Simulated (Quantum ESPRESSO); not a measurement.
**BaF2 (Frankdicksonite): a worked LO-TO splitting**

Aim: work out the LO frequency and the static dielectric constant of BaF2 (Frankdicksonite) from one linear-response run, then check them.

Main program and level: Quantum ESPRESSO 7.5; DFT LDA, scalar-relativistic, plane waves, GBRV ultrasoft pseudopotentials.

## Step 1: The relaxed structure

The structure is cubic, space group Fm-3m (No. 225). The conventional cell has a = 6.076 Å, b = 6.076 Å, c = 6.076 Å, α = 90.00°, β = 90.00°, γ = 90.00°. Nearest to Ba lie 8 F at 2.63 Å. Nearest to F lie 4 Ba at 2.63 Å. Farther neighbours and most contacts between anions are not listed.

This is the cell after its relaxation at this level of theory, not the database cell from which that began.

## Step 2: What the response run gave

A linear-response run on the relaxed cell, with the response to an electric field; only its zone-centre results are used. Cutoff 55 Ry, k mesh 8×8×8.

The program printed:

```text
[banners, grids, parts of the stress and lines that vanish by symmetry left out]
Program PHONON v.7.5
     Reading xml data from directory:

[...]
Exchange-correlation= PZ
                           (   1   1   0   0   0   0   0)
[...]
kinetic-energy cut-off    =      55.0000  Ry
     charge density cut-off    =     440.0000  Ry
     convergence threshold     =      1.0E-18
[...]
Exchange-correlation= PZ
                           (   1   1   0   0   0   0   0)
[...]
q = (   0.0000000   0.0000000   0.0000000 )
     49 Sym.Ops. (with q -> -q+G )
     G cutoff = 1469.3046  (  58887 G-vectors)     FFT grid: ( 60, 60, 60)
     G cutoff =  734.6523  (  20827 G-vectors)  smooth grid: ( 40, 40, 40)
     number of k points=    29
[...]
Mode symmetry, O_h (m-3m)  point group:
[...]
Dielectric constant
[...]
End of electric fields calculation
          Dielectric constant in cartesian axis
          (       2.457448972      -0.000000000       0.000000000 )
          (      -0.000000000       2.457448972       0.000000000 )
          (       0.000000000       0.000000000       2.457448972 )
          Effective charges (d Force / dE) in cartesian axis without acoustic sum rule applied (asr)
           atom    1  Ba    Mean Z*:        2.63086
      Ex  (        2.63086        0.00000       -0.00000 )
      Ey  (        0.00000        2.63086        0.00000 )
      Ez  (        0.00000        0.00000        2.63086 )
           atom    2  F     Mean Z*:       -1.31376
      Ex  (       -1.31376        0.00000       -0.00000 )
      Ey  (       -0.00000       -1.31376        0.00000 )
      Ez  (       -0.00000        0.00000       -1.31376 )
           atom    3  F     Mean Z*:       -1.31376
      Ex  (       -1.31376        0.00000        0.00000 )
      Ey  (        0.00000       -1.31376        0.00000 )
      Ez  (       -0.00000        0.00000       -1.31376 )
          Effective charges Sum: Mean:        0.00333
[...]
Effective charges (d Force / dE) in cartesian axis with asr applied:
           atom    1  Ba    Mean Z*:        2.62974
[...]
atom    2  F     Mean Z*:       -1.31487
[...]
atom    3  F     Mean Z*:       -1.31487
[...]
Representation #   1 modes #   1   2   3
[...]
End of self-consistent calculation
     Convergence has been achieved
     Representation #   2 modes #   4   5   6
[...]
End of self-consistent calculation
     Convergence has been achieved
     Representation #   3 modes #   7   8   9
[...]
End of self-consistent calculation
     Convergence has been achieved
[...]
Dielectric constant in cartesian axis
          (       2.457448972      -0.000000000       0.000000000 )
          (      -0.000000000       2.457448972       0.000000000 )
          (       0.000000000       0.000000000       2.457448972 )
          Effective charges (d Force / dE) in cartesian axis without acoustic sum rule applied (asr)
           atom    1  Ba    Mean Z*:        2.63086
      Ex  (        2.63086        0.00000       -0.00000 )
      Ey  (        0.00000        2.63086        0.00000 )
      Ez  (        0.00000        0.00000        2.63086 )
           atom    2  F     Mean Z*:       -1.31376
      Ex  (       -1.31376        0.00000       -0.00000 )
      Ey  (       -0.00000       -1.31376        0.00000 )
      Ez  (       -0.00000        0.00000       -1.31376 )
           atom    3  F     Mean Z*:       -1.31376
      Ex  (       -1.31376        0.00000        0.00000 )
      Ey  (        0.00000       -1.31376        0.00000 )
      Ez  (       -0.00000        0.00000       -1.31376 )
          Effective charges Sum: Mean:        0.00333
[...]
Effective charges (d Force / dE) in cartesian axis with asr applied:
           atom    1  Ba    Mean Z*:        2.62974
[...]
atom    2  F     Mean Z*:       -1.31487
[...]
atom    3  F     Mean Z*:       -1.31487
[...]
q = (    0.000000000   0.000000000   0.000000000 )
[...]
freq (    1) =      -0.217897 [THz] =      -7.268275 [cm-1]
     freq (    2) =      -0.217897 [THz] =      -7.268275 [cm-1]
     freq (    3) =      -0.217897 [THz] =      -7.268275 [cm-1]
     freq (    4) =       6.092087 [THz] =     203.210148 [cm-1]
     freq (    5) =       6.092087 [THz] =     203.210148 [cm-1]
     freq (    6) =       6.092087 [THz] =     203.210148 [cm-1]
     freq (    7) =       7.699126 [THz] =     256.815193 [cm-1]
     freq (    8) =       7.699126 [THz] =     256.815193 [cm-1]
     freq (    9) =       7.699126 [THz] =     256.815193 [cm-1]
[...]
Mode symmetry, O_h (m-3m)  point group:
     freq (   1-   3) =         -7.3  [cm-1]   --> T_1u G_15  G_4- I
     freq (   4-   6) =        203.2  [cm-1]   --> T_1u G_15  G_4- I
     freq (   7-   9) =        256.8  [cm-1]   --> T_2g G_25' G_5+ R

   JOB DONE.
```

```tsv
quantity	value
cell volume Ω (Å³)	56.075
mass of Ba (u)	137.327
mass of F (u)	18.998
Born charge of Ba, raw (e)	2.631
Born charge of F, raw (e)	-1.314
ε∞	2.457
ω(TO) after the sum rule (cm⁻¹)	203.6
```

## Step 3: The calculation

The charges must sum to zero over the cell; taking off their mean, 0.001 e, leaves Z* = 2.630 e on Ba. In the polar mode Ba moves against the two F, so the reduced mass is μ = 137.33 × 38.00 / 175.32 = 29.762 u.

A longitudinal wave builds up a field that adds to the restoring force: ω(LO)² = ω(TO)² + 4π Z*² / (μ Ω ε∞), in Hartree atomic units. With μ = 54253 electron masses and Ω = 378.42 bohr³ the second term is 1.7226e-06 Ha², or 82977 cm⁻² (1 Ha = 219474.6 cm⁻¹).

So ω(LO) = √(41433 + 82977) = 352.7 cm⁻¹, and by the Lyddane-Sachs-Teller relation ε₀ = ε∞ (ω(LO)/ω(TO))² = 7.38.

## Step 4: Check against the program

The analysis program adds the same non-analytic term to the full matrix, here for q along (1 0 0).

The program printed:

```text
[banners, grids, parts of the stress and lines that vanish by symmetry left out]
[banner, memory and clock lines left out]
Program DYNMAT v.7.5

     Reading Dynamical Matrix from file g.dyn
     ...Force constants read
     ...epsilon and Z* read

     Polarizability (A^3 units)
     multiply by 0.673031 for Clausius-Mossotti correction
         6.503621   -0.000000    0.000000
        -0.000000    6.503621    0.000000
         0.000000    0.000000    6.503621

     IR activities are in (D/A)^2/amu units

# mode   [cm-1]    [THz]      IR
    1     -0.00   -0.0000    0.0000
    2      0.00    0.0000    0.0000
[...]
8    257.15    7.7091    0.0000
    9    352.71   10.5740    5.3608

[end of the log left out, with the tail of the file of modes that dynmat.x writes under the same name]
```

ε₀ comes from the program's run without a direction of q.

```tsv
quantity	by hand	program
ω(LO) (cm⁻¹)	352.7	352.7
ε₀	7.38	7.38
```

## Step 5: Summary of results

```yaml
to_mode: 203.6 cm⁻¹
lo_mode: 352.7 cm⁻¹
static_dielectric_constant: 7.379
```

In words: The LO mode of BaF2 (Frankdicksonite) lies at 353 cm⁻¹, 149 cm⁻¹ above the TO mode; the formula meets the program within 0.1 cm⁻¹, as it must for a cubic crystal with one polar mode. ω(LO)² − ω(TO)² goes with Z*²/ε∞: an error of 5 % in ε∞ would move the LO mode by 5.6 cm⁻¹, and semilocal functionals tend to overestimate ε∞. These are harmonic values at zero temperature, at the volume of this functional, for the structure held cubic; stability elsewhere in the zone is no part of this calculation.

Wall times in the study that this comes from, which may hold more runs than are used here (LDA, BaF2, 3 atoms, k-mesh 8×8×8, cutoff 55 Ry), on shared hosts:

| program | run | hardware | runs | wall time |
| --- | --- | --- | --- | --- |
| Quantum ESPRESSO's pw.x | SCF | 4 MPI ranks of Intel Xeon Platinum 8375C at 2.90GHz (Ice Lake) | 1 | 14 s |
| Quantum ESPRESSO's ph.x | phonons by linear response | 4 MPI ranks of Intel Xeon Platinum 8375C at 2.90GHz (Ice Lake) | 1 | 3 min |
| Quantum ESPRESSO's dynmat.x | zone-centre modes, IR and Raman | 1 thread of Intel Xeon Platinum 8375C at 2.90GHz (Ice Lake) | 2 | 0.58 to 0.59 s each |

Each time is that of one step. Some steps read the files of earlier runs, which need not all be listed here.

[Host names and launcher messages were left out of these logs when they were recorded.]

[Logs are printed without paths, hosts, clocks, repeated set-up lines and the standing remarks that a program may print on its own settings, such as how far it seeks lower states.]

[Hosts, paths, dates, database ids (printed as entryN), source tags and the programs' standing remarks are cut or masked in the printed files.]
